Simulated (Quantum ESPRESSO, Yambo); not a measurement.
# SnTe (Fm-3m): Bethe-Salpeter spectra with Yambo, part 3 of 3

Wanted: excitons and ε₂ of SnTe (Fm-3m).

Quantum ESPRESSO 7.5 and Yambo 5.3.0; PBE and many-body steps on it, plane waves. Known limits of the many-body steps: not at the basis limit; model gap, bands may invert with spin-orbit coupling; screening runs away on this mesh; no spin-orbit coupling in some runs; coarse k mesh; bindings not settled in the k mesh.

So far. Step 8 (Empty states on the mesh, 6×6×6 mesh, 74 bands): On this mesh the gap is 0.264 eV. Step 10 (k mesh (6×6×6)): The lowest state lies at 0.312 eV, 0.015 eV under the direct gap.

The database entry behind the starting cell differs from later determinations by our own check (about 0.3 % short), so it need not match the best structure at ambient conditions.

**11. Spectrum in a wider window**

Level of this step: Bethe-Salpeter equation on PBE with a scissors shift with spin-orbit coupling, plane waves, norm-conserving pseudopotentials (Yambo).

bse6.in

```
optics
bss
bse
em1s
dipoles
rim_cut
RandQpts= 1000000
RandGvec= 1 RL
Chimod= "HARTREE"
BSKmod= "SEX"
BSEmod= "resonant"
BSSmod= "h"
BSENGexx= 20 Ry
BSENGBlk= 4 Ry
% BSEQptR
 1 | 1 |
%
% BSEBands
 41 | 56 |
%
% BEnRange
 0 | 5 | eV
%
% BDmRange
 0.1 | 0.1 | eV
%
BEnSteps= 101
% BLongDir
 1 | 0 | 0 |
%
% BndsRnXs
 31 | 74 |
%
NGsBlkXs= 4 Ry
% LongDrXs
 1 | 1 | 1 |
%
% KfnQP_E
 0.063 | 1.0 | 1.0 |
%
BSHayTrs= -0.02
FFTGvecs= 40 Ry
```

On the command line:

```console
$ OMP_NUM_THREADS=2 mpirun -n 2 yambo -F bse6.in -J bse6,bse5_W -C bse6 > bse6.log
```

Output:

```text
 Yambo, version 5.3.0

 [02] CORE Variables Setup
 =========================

  [... cell, symmetries and grids as in the set-up ...]

  [02.05] Energies & Occupations
  ==============================

  [X] === General ===
  [X] Electronic Temperature                        :  0.000000  0.000000 [eV K]
  [X] Bosonic    Temperature                        :  0.000000  0.000000 [eV K]
  [X] Finite Temperature mode                       : no
  [X] El. density                                   :  0.73527E+24 [cm-3]
  [X] Fermi Level                                   :  11.36445 [eV]

  [X] === Gaps and Widths ===
  [X] Conduction Band Min                           :  0.263850 [eV]
  [X] Valence Band Max                              :  0.000000 [eV]
  [X] Filled Bands                                  :   46
  [X] Empty Bands                                   :   47   74
  [X] Direct Gap                                    :  0.263850 [eV]
  [X] Direct Gap localized at k                     :   4
  [X] Indirect Gap                                  :  0.263850 [eV]
  [X] Indirect Gap between kpts                     :   4   4
  [X] Last valence band width                       :  3.416808 [eV]
  [X] 1st conduction band width                     :  2.738622 [eV]

 [03] Transferred momenta grid and indexing
 ==========================================

 IBZ Q-points                                      :  16
 BZ  Q-points                                      :  216

 K/Q-points units:
 rlu = crystal or reduced units; cc = cartesian coordinates; iku = interal k-units

 Q [ 1]         [rlu]:  0.000000  0.000000  0.000000
 Q [ 2]         [rlu]: -0.50710E-17 -0.50710E-17  0.16667
 Q [ 3]         [rlu]: -0.10142E-16 -0.10142E-16  0.33333
[...]
[coarse-grid] Minimum Bare Gap        [ev]:  0.263850
  [coarse-grid] Minimum Gap Correction  [ev]:  0.063000

  Eqp @ K [ 1]
  -159.5197 -159.5197 -129.7487 -129.7487 -116.3352 -116.3352 -106.6265 -106.6265
  -106.6265 -106.6265  -90.8014  -90.8014  -83.2360  -83.2360  -83.2360  -83.2360
  -37.79250 -37.79250 -37.79250 -37.79250 -36.32919 -36.32919 -36.32919 -36.32919
[...]
19.70341  19.70341
  Eqp @ K [ 2]
[...]
19.56543  19.56544
  Eqp @ K [ 3]
[...]
19.35054  19.35055
[...]
Eqp @ K [ 8]
[...]
Eqp @ K [ 9]
[...]
11.44604  11.44604  13.25610  13.25610  16.42577  16.42578  16.65487  16.65488
   16.79760  16.79760
     [... 61 further rows ...]
   12.52646  12.52646  13.68273  13.68274  14.01116  14.01116  15.17325  15.17328
   15.88489  15.88491

 [06] Dipoles
 ============

  [06.01] Setup: observables and procedures
  =========================================

  [WARNING] [r,Vnl^pseudo] included in position and velocity dipoles.

  [WARNING] In case H contains other non local terms, these are neglected

 [07] Static Dielectric Matrix
 =============================

    [08.01.05.02] Main kernel loop
    ==============================

    [08.01.05.03] Wave-Function Phases
    ==================================

    [BSE] WF phases found       :  29.52474 [o/o]

   [08.01.06] BSE solver(s) @q1
   ============================

   [08.01.07] Haydock Solver in the optics basis @q1 using the hermitian scheme
   ============================================================================

   Accuracy (requested)      : -0.020000 [o/o]

   [WARNING] [EPS_extend] Possible inaccuracy in the EPS prolungation

   [WARNING] [EPS_extend] Possible inaccuracy in the EPS prolungation

   [WARNING] [EPS_extend] Possible inaccuracy in the EPS prolungation

[...]
[WARNING] [EPS_extend] Possible inaccuracy in the EPS prolungation

   [WARNING] [EPS_extend] Possible inaccuracy in the EPS prolungation
   Iterations                :   98

 [11] Game Over & Game summary
```

Numbers from this step:

```
transitions in the window           : 12960
direct gap of the transition levels : 0.3268 eV
```

The ε₂ has structure finer than the step of the table below, so its rows give means over 0.2 eV, whole bins alone (the curve runs from 0 to 5 eV). Peaks (eV: height): BSE 0.30: 166, 1.00: 67.5, 1.55: 153; no electron-hole interaction 0.35: 159, 1.05: 58.8, 1.60: 155.

Field along x; broadening 0.1 eV; transition window only. Limits: finite bands, cutoff and mesh; screening runs away on this mesh; exciton not shown settled in the k mesh. Table of ε₂ by photon energy; means over each step:

| photon energy (eV) | BSE | no electron-hole interaction |
| --- | --- | --- |
| 0.2 | 84.8 | 76.1 |
| 0.4 | 104 | 109 |
| 0.6 | 26.4 | 27.0 |
| 0.8 | 23.9 | 20.9 |
| 1.0 | 55.9 | 49.3 |
| 1.2 | 42.9 | 37.7 |
| 1.4 | 82.2 | 61.1 |
| 1.6 | 129 | 130 |
| 1.8 | 47.7 | 65.4 |
| 2.0 | 20.7 | 26.1 |
| 2.2 | 13.4 | 15.0 |
| 2.4 | 14.6 | 17.1 |
| 2.6 | 14.4 | 15.1 |
| 2.8 | 16.6 | 18.2 |
| 3.0 | 14.7 | 17.0 |
| 3.2 | 9.25 | 12.5 |
| 3.4 | 6.11 | 7.90 |
| 3.6 | 3.82 | 4.80 |
| 3.8 | 3.09 | 3.51 |
| 4.0 | 4.06 | 4.50 |
| 4.2 | 3.60 | 4.15 |
| 4.4 | 3.49 | 4.00 |
| 4.6 | 2.65 | 2.74 |
| 4.8 | 3.09 | 3.30 |

**12. The runs together**

| run | mesh | transitions | broadening (eV) | direct gap (eV) | lowest state (eV) | binding (eV) | mesh cell's term (eV) | tallest peak (eV) | height |
| --- | --- | --- | --- | --- | --- | --- | --- | --- | --- |
| excitons | 4×4×4 | 1536 | 0.1 | 0.327 | 0.302 | 0.025 | 0.009 | 0.30 | 545 |
| k mesh (6×6×6) | 6×6×6 | 3456 | 0.1 | 0.327 | 0.312 | 0.015 | 0.014 | 0.30 | 166 |
| spectrum in a wider window | 6×6×6 | 12960 | 0.1 | 0.327 | - | - | - | 0.30 | 166 |

**13. Outcome**

| Quantity | Value |
| --- | --- |
| excitons | lowest state 0.302 eV |
| k mesh (6×6×6) | lowest state 0.312 eV (not settled in the k mesh) |
| spectrum in a wider window | tallest peak 0.3 eV |

**Reading.** On the 4×4×4 mesh the lowest exciton lies at 0.302 eV, 0.025 eV below the direct gap; one cell of the mesh carries a screened Coulomb term of 0.01 eV, so this binding is not shown settled. That state is dark or weak; the first strong one lies at 0.313 eV. Bindings below are those of the lowest state. k mesh (6×6×6), against «excitons (4×4×4)»: the lowest state moves by +0.009 eV (keys changed: BSEBands, the mesh and the band window). Spectrum in a wider window, against «k mesh (6×6×6)»: the tallest peak stays (keys changed: BSEBands, BSSmod, BEnSteps, BEnRange, BSHayTrs and the band window). Lines within a few meV of each other can be one level split by numerical noise, or distinct levels. Screening is static and electronic alone, and only transitions inside the band window count. On this mesh the RPA ε∞ passes 90, more than nearly any semiconductor shows; a coarse mesh does this where one point with a narrow direct gap carries much weight. The screening is then too strong, and the G0W0 gap should not be taken as the material's.

[Paths, hosts, dates, memory and timing lines, banners, echoed tables and standing remarks are left out of the program output.]

[Logs are printed without paths, hosts, clocks, repeated set-up lines and the standing remarks that a program may print on its own settings, such as how far it seeks lower states.]

[Runs of the session that timed out or met a known fault of the program may be left out.]

[Hosts, paths, dates, database ids (printed as entryN), source tags and the programs' standing remarks are cut or masked in the printed files.]
